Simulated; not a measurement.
# GdCo2B2: which magnetic order is lowest, part 2 of 2

Aim: find out whether GdCo2B2 carries moments, and which collinear order costs least.

Plane-wave spin-polarised DFT; first run at LDA with U = 6 eV on Gd f; each input names its own settings.

So far, largest site moment (μB): step 2 (order 1, typed as ferro +++) 7.02; step 3 (start 2: ferri ++−) 7.02; step 4 (start 3: antiferro q=(1/2,1/2,1/2) +−+−+−) 7.00.

The database entry behind the starting cell has ideal inner coordinates that were not refined, so it need not match the best structure at ambient conditions.

## Step 5: Start 4: antiferro q=(0,0,1/2) +−+−−+

Level of this step: LDA with U = 6 eV on Gd f; plane-wave spin-polarised DFT, collinear, default PAW files, self-consistent single point.

The density is converged from the given moments; the state reached depends on that start.

This order needs a doubled cell of 10 atoms.

This run holds the same structure in another cell (a 10.796 → 5.398 Å, b 9.540 → 5.398 Å, c 3.573 → 10.796 Å, α 90.0 → 141.3°, β 70.7 → 141.3°, γ 27.9 → 55.8°).

Input file input.yaml:

```yaml
crystal:
  lattice:
    - [-1.7865, 1.7865, 4.77]
    - [1.7865, -1.7865, 4.77]
    - [3.573, 3.573, -9.54]
  atoms:
    - { symbol: Gd, position: [0.0, 0.0, 0.0], spin: 7.0 }
    - { symbol: Gd, position: [0.0, 0.0, 0.5], spin: -7.0 }
    - { symbol: Co, position: [0.75, 0.25, 0.25], spin: 2.0 }
    - { symbol: Co, position: [0.75, 0.25, 0.75], spin: -2.0 }
    - { symbol: Co, position: [0.25, 0.75, 0.25], spin: -2.0 }
    - { symbol: Co, position: [0.25, 0.75, 0.75], spin: 2.0 }
    - { symbol: B, position: [0.375, 0.375, 0.0] }
    - { symbol: B, position: [0.375, 0.375, 0.5] }
    - { symbol: B, position: [0.625, 0.625, 0.0] }
    - { symbol: B, position: [0.625, 0.625, 0.5] }
magnetization:
  spin_polarized: true
kpoints:
  mp_grid: { grid: [16, 16, 8] }
hamiltonian:
  xc: lda
  hubbard:
    sites: [{ species: Gd, l: f, u_eff: 6.0 }]
    projectors: ortho-atomic
scf:
  occupations: { method: fermi_dirac, width: 0.1 }
  lower_state_search: "off"
checkpoint:
  write: ground.run
  compress: false
  write_wavefunctions: false
  write_every: 100000
```

The run is started by

```sh
$ dft run input.yaml --threads 4 --pin off --max-ram 8192MiB --backend cpu --events-out ev --progress --plain --runs-dir out
```

Numbers of over 12 decimals in the logs are rounded to 6 here.

The program printed:

```text
[...]
Crystal: 10 atoms, lattice volume = 121.791 Å³
Basis set: ecut = 420 eV, 2355 PW (Γ), FFT grids on a1+a2+a3, a2, −a1+a2
Bands: 83, of which v1, the nominal top of the filled ones, is band 58 counted from 1 (57 counted from 0)
Symmetry: 4 space group operations
[...]
k-points: 586 of 2048
[...]
Starting moments: Σ|m| = 22 μB on 6 of 10 sites
[...]
Free energy (F): -39107.873049 eV
[...]
Internal energy: -39107.670992 eV  (E = F + TS)
E sigma→0 (E₀):  -39107.772021 eV
Entropy (-TS):   -0.202056 eV (-20.206 meV/atom)
Fermi energy:    15.084040 eV
[...]
Occupation matrices written to <dir>
[key lines of the parts left out:]
SCF converged after 21 iterations
Magnetization: 0.0000 μB (58.0000 up, 58.0000 down)
```

The job ended after 3.1 min (4 threads of Arm Neoverse V2, shared host; peak memory 6.8 GiB).

The run ends antiferromagnetic, with moments up to 7.00 μB; some typed moments fell under 0.15 μB, 1.69 meV an atom above the first run in free energy.

## Step 6: Run 5 (antiferro q=(1/2,1/2,1/2) +−+−−+)

This order needs a doubled cell of 10 atoms.

input.yaml, the sections that differ from step 5:

```yaml
crystal:
  lattice:
    - [-3.573, 3.573, 9.54]
    - [0.0, 0.0, 9.54]
    - [0.0, 3.573, 0.0]
  atoms:
    - { symbol: Gd, position: [0.0, 0.0, 0.0], spin: 7.0 }
    - { symbol: Gd, position: [0.5, 0.0, 0.0], spin: -7.0 }
    - { symbol: Co, position: [0.0, 0.25, 0.5], spin: 2.0 }
    - { symbol: Co, position: [0.5, 0.25, 0.5], spin: -2.0 }
    - { symbol: Co, position: [0.5, 0.75, 0.5], spin: -2.0 }
    - { symbol: Co, position: [0.0, 0.75, 0.5], spin: 2.0 }
    - { symbol: B, position: [0.0, 0.375, 0.0] }
    - { symbol: B, position: [0.5, 0.375, 0.0] }
    - { symbol: B, position: [0.0, 0.625, 0.0] }
    - { symbol: B, position: [0.5, 0.625, 0.0] }
kpoints:
  mp_grid: { grid: [8, 16, 16] }
# magnetization, hamiltonian, scf, checkpoint: as in step 5
```

The program printed:

```text
[...]
Crystal: 10 atoms, lattice volume = 121.791 Å³
Basis set: ecut = 420 eV, 2355 PW (Γ), FFT grids on a1−a2−a3, a2, a3
Bands: 83, of which v1, the nominal top of the filled ones, is band 58 counted from 1 (57 counted from 0)
Symmetry: 8 space group operations
[...]
k-points: 365 of 2048
[...]
Starting moments: Σ|m| = 22 μB on 6 of 10 sites
[...]
Free energy (F): -39107.875586 eV
[...]
Internal energy: -39107.672754 eV  (E = F + TS)
E sigma→0 (E₀):  -39107.774170 eV
Entropy (-TS):   -0.202832 eV (-20.283 meV/atom)
Fermi energy:    15.082139 eV
[...]
Occupation matrices written to <dir>
[key lines of the parts left out:]
SCF converged after 19 iterations
Magnetization: 0.0000 μB (58.0000 up, 58.0000 down)
```

The job ended after 99 s (4 threads; peak memory 4.9 GiB; 6.5 min of CPU time).

The run ends antiferromagnetic, with moments up to 7.00 μB; some typed moments fell under 0.15 μB, 1.44 meV an atom above the first run in free energy.

## Step 7: The states side by side

Lowest of the starts tried; no proof of the ground state; magnetic atoms are those with over 0.25 μB in the lowest state with moments; «order kept» is no where a typed moment turned over or fell under 0.15 μB. Ranking, by row:

```
                     typed order        final state  order kept  energy over the lowest (meV an atom)  energy (meV a magnetic atom)  largest moment (μB)  net moment (μB a cell)  atoms
                       ferro +++      ferromagnetic          no                                     0                             0                7.023                   7.118      5
                       ferri ++-      ferromagnetic          no                                     0                             0                7.023                   7.118      5
antiferro q=(1/2,1/2,1/2) +-+--+  antiferromagnetic          no                                  1.44                         7.199                7.004                       0     10
antiferro q=(1/2,1/2,1/2) +-+-+-  antiferromagnetic          no                                  1.44                         7.199                7.004                       0     10
    antiferro q=(0,0,1/2) +-+--+  antiferromagnetic          no                                 1.694                         8.468                7.002                       0     10
```

## Step 8: Summary of results

```
lowest state found                : ferromagnetic (typed ferro +++)
largest site moment in that state : 7.02 μB
net moment a cell in that state   : 7.12 μB
next state                        : antiferromagnetic, 7.20 meV a magnetic atom higher
```

**Reading.** Of the runs that finished, the ferromagnetic state from the start «ferro +++» lies lowest, with moments up to 7.02 μB, 7.2 meV a magnetic atom below the next, an antiferromagnetic state.

To bear in mind: Only free energies at a smearing of 0.1 eV are compared; with states at the Fermi level the differences shift at zero width. Only 3 distinct collinear end states were compared; further patterns, canted and longer-period orders are not in the ranking. The cell is a database entry; whether it is the phase that this substance takes at low temperature was not checked, so the results belong to this structure alone. The program's own search for lower states was off in the run that this rests on. The 4f shell is half filled, so it carries no orbital moment to first order.

[Logs and program files are shortened in this print: banners, set-up blocks, solver, clock and traceback lines can be left out without a mark of their own.]

[Logs are printed without paths, hosts, clocks, repeated set-up lines and the standing remarks that a program may print on its own settings, such as how far it seeks lower states.]

[Hosts, paths, dates, database ids (printed as entryN), source tags and the programs' standing remarks are cut or masked in the printed files.]

[Where a cell is said to come from a database of computed structures, the database is the Materials Project.]
